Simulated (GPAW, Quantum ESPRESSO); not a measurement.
Consider AlHO2 (delta-AlOOH, Pmn2_1).

```
Al O H
1.0
     2.83203    0.00000    0.00000
     0.00000    4.22417    0.00000
     0.00000    0.00000    4.71247
Al O H
2 4 2
Direct
  0.50000 0.27490 0.50000
  0.00000 0.72510 0.00000
  0.50000 0.99920 0.85300
  0.00000 0.00080 0.35300
  0.50000 0.49870 0.15600
  0.00000 0.50130 0.65600
  0.50000 0.19980 0.98340
  0.00000 0.80020 0.48340
```

Absorber: atom 3, with 1 H at 1.05 Å, 2 Al at 1.96 Å and 1 Al at 2.03 Å (distorted tetrahedral, site symmetry m). Method: Quantum ESPRESSO XSpectra, LDA, full core hole (charged cell), 32-atom cell with 6.3 Å between holes, 4×4×4 k points, dipole transitions, Lorentzian half width 0.3 eV up to 4 eV, rising linearly to 2.5 eV at 25 eV (counted from xe0, 2.7 eV below the zero used here).

Question: Where do the maxima of the O K edge fall?

Main maxima up to 24 eV above the zero (height): 3.3 eV (3.44). A K edge sees empty p states on the absorber. The total-energy difference plus the lowest empty eigenvalue puts the zero at 538.48 eV. One term is added: -8.83 eV, since the hole is spin-paired here and a spin-polarised one costs that much less in the free atom (computed apart). The photon energy is then 529.65 eV. The functional and the charged cell's background leave an error in such absolute values: in the free atom LDA prices this hole 4.1 eV below PBE (computed apart), and PBE is itself good to a few eV.

The O K spectrum (energy from the lowest empty level; intensity scaled to a mean of 1 over the first 20 eV; the points at xe0, where the cut of filled states can leave a spike, are interpolated; polarised curves are means over the symmetry-equivalent atoms):

| E (eV) | isotropic | ε ∥ x | ε ∥ y | ε ∥ z |
| --- | --- | --- | --- | --- |
| -2.0 | 0.04 | 0.04 | 0.05 | 0.04 |
| -1.5 | 0.05 | 0.05 | 0.06 | 0.05 |
| -1.0 | 0.07 | 0.06 | 0.07 | 0.07 |
| -0.5 | 0.08 | 0.07 | 0.09 | 0.09 |
| 0.0 | 0.12 | 0.10 | 0.13 | 0.12 |
| 0.5 | 0.19 | 0.15 | 0.21 | 0.21 |
| 1.0 | 0.30 | 0.22 | 0.34 | 0.34 |
| 1.5 | 0.54 | 0.37 | 0.62 | 0.62 |
| 2.0 | 0.96 | 0.81 | 1.02 | 1.04 |
| 2.5 | 2.07 | 1.86 | 2.12 | 2.23 |
| 3.0 | 3.12 | 2.93 | 3.27 | 3.16 |
| 3.5 | 3.30 | 3.05 | 3.66 | 3.19 |
| 4.0 | 2.67 | 2.35 | 3.17 | 2.49 |
| 4.5 | 2.38 | 1.99 | 2.91 | 2.23 |
| 5.0 | 2.12 | 1.73 | 2.46 | 2.18 |
| 5.5 | 1.94 | 1.57 | 2.14 | 2.12 |
| 6.0 | 1.87 | 1.47 | 2.15 | 1.98 |
| 6.5 | 1.83 | 1.44 | 2.21 | 1.83 |
| 7.0 | 1.70 | 1.39 | 2.09 | 1.63 |
| 7.5 | 1.47 | 1.21 | 1.84 | 1.36 |
| 8.0 | 1.24 | 1.02 | 1.56 | 1.14 |
| 8.5 | 1.05 | 0.90 | 1.28 | 0.97 |
| 9.0 | 0.89 | 0.80 | 1.04 | 0.82 |
| 9.5 | 0.76 | 0.71 | 0.87 | 0.72 |
| 10.0 | 0.66 | 0.63 | 0.73 | 0.64 |
| 10.5 | 0.58 | 0.56 | 0.61 | 0.57 |
| 11.0 | 0.51 | 0.51 | 0.51 | 0.52 |
| 11.5 | 0.46 | 0.47 | 0.44 | 0.47 |
| 12.0 | 0.43 | 0.47 | 0.39 | 0.43 |
| 12.5 | 0.42 | 0.48 | 0.36 | 0.41 |
| 13.0 | 0.42 | 0.50 | 0.35 | 0.40 |
| 13.5 | 0.42 | 0.51 | 0.34 | 0.40 |
| 14.0 | 0.42 | 0.51 | 0.35 | 0.41 |
| 14.5 | 0.42 | 0.49 | 0.36 | 0.42 |
| 15.0 | 0.43 | 0.47 | 0.38 | 0.43 |
| 15.5 | 0.43 | 0.46 | 0.41 | 0.44 |
| 16.0 | 0.44 | 0.45 | 0.43 | 0.44 |
| 16.5 | 0.45 | 0.44 | 0.45 | 0.45 |
| 17.0 | 0.45 | 0.45 | 0.46 | 0.45 |
| 17.5 | 0.46 | 0.45 | 0.48 | 0.46 |
| 18.0 | 0.47 | 0.46 | 0.48 | 0.46 |
| 18.5 | 0.48 | 0.48 | 0.49 | 0.46 |
| 19.0 | 0.48 | 0.49 | 0.49 | 0.47 |
| 19.5 | 0.49 | 0.51 | 0.49 | 0.47 |
| 20.0 | 0.49 | 0.52 | 0.48 | 0.48 |
| 20.5 | 0.50 | 0.53 | 0.48 | 0.48 |
| 21.0 | 0.50 | 0.53 | 0.48 | 0.48 |
| 21.5 | 0.49 | 0.53 | 0.47 | 0.48 |
| 22.0 | 0.49 | 0.53 | 0.47 | 0.47 |
| 22.5 | 0.48 | 0.53 | 0.46 | 0.46 |
| 23.0 | 0.47 | 0.52 | 0.45 | 0.45 |
| 23.5 | 0.46 | 0.51 | 0.44 | 0.44 |
| 24.0 | 0.45 | 0.50 | 0.42 | 0.43 |
| 24.5 | 0.45 | 0.50 | 0.41 | 0.42 |
| 25.0 | 0.44 | 0.50 | 0.40 | 0.42 |
| 25.5 | 0.44 | 0.50 | 0.40 | 0.42 |
| 26.0 | 0.44 | 0.51 | 0.40 | 0.43 |
| 26.5 | 0.45 | 0.51 | 0.40 | 0.43 |
| 27.0 | 0.45 | 0.52 | 0.40 | 0.44 |
| 27.5 | 0.46 | 0.52 | 0.41 | 0.45 |
| 28.0 | 0.47 | 0.53 | 0.41 | 0.45 |
| 28.5 | 0.47 | 0.54 | 0.42 | 0.46 |
| 29.0 | 0.48 | 0.54 | 0.43 | 0.47 |
| 29.5 | 0.49 | 0.55 | 0.44 | 0.49 |
| 30.0 | 0.50 | 0.55 | 0.45 | 0.50 |
| 30.5 | 0.51 | 0.56 | 0.47 | 0.51 |
| 31.0 | 0.52 | 0.55 | 0.48 | 0.52 |
| 31.5 | 0.52 | 0.55 | 0.49 | 0.53 |
| 32.0 | 0.53 | 0.53 | 0.50 | 0.54 |

The crystal has 2 inequivalent O sites and not all are shown here, while a measurement adds them all. The holes are only 6.3 Å apart, so the shape is probably not converged with cell size; no larger cell was run here. The structure is a published determination, not relaxed.

Measured cost of the runs behind these results (LDA, AlHO2, cutoff 50 Ry), on shared hosts:

| program | run | atoms | k-mesh | core hole | hardware | wall time |
| --- | --- | --- | --- | --- | --- | --- |
| Quantum ESPRESSO's pw.x | SCF | 8 | 9×6×6 | – | 4 MPI ranks of Arm Neoverse V1 | 31 s |
| Quantum ESPRESSO's pw.x | SCF | 32 | 4×4×4 | FCH | 4 MPI ranks of Arm Neoverse V1 | 3.3 min |
| Quantum ESPRESSO's xspectra.x | a stored spectrum broadened anew | 32 | 4×4×4 | FCH | 1 thread of Arm Neoverse V1 | 3.6 s |

Each time is that of one step. Some steps read the files of earlier runs, which need not all be listed here.

[Banner, clock and machine lines of the logs are left out without a mark of their own.]

[Logs are printed without paths, hosts, clocks, repeated set-up lines and the standing remarks that a program may print on its own settings, such as how far it seeks lower states.]

[Hosts, paths, dates, database ids (printed as entryN), source tags and the programs' standing remarks are cut or masked in the printed files.]

[Lists of maxima count a maximum above −3 eV only where it reaches 4 % of the highest in the window and stands out from its surroundings by 2 % of it (1.5 % where it reaches 55 %); shoulders and weaker maxima are passed over, and of the rest the first, up to two pre-edge ones and the few strongest are named.]

[This study's Quantum ESPRESSO runs used version 7.5.]
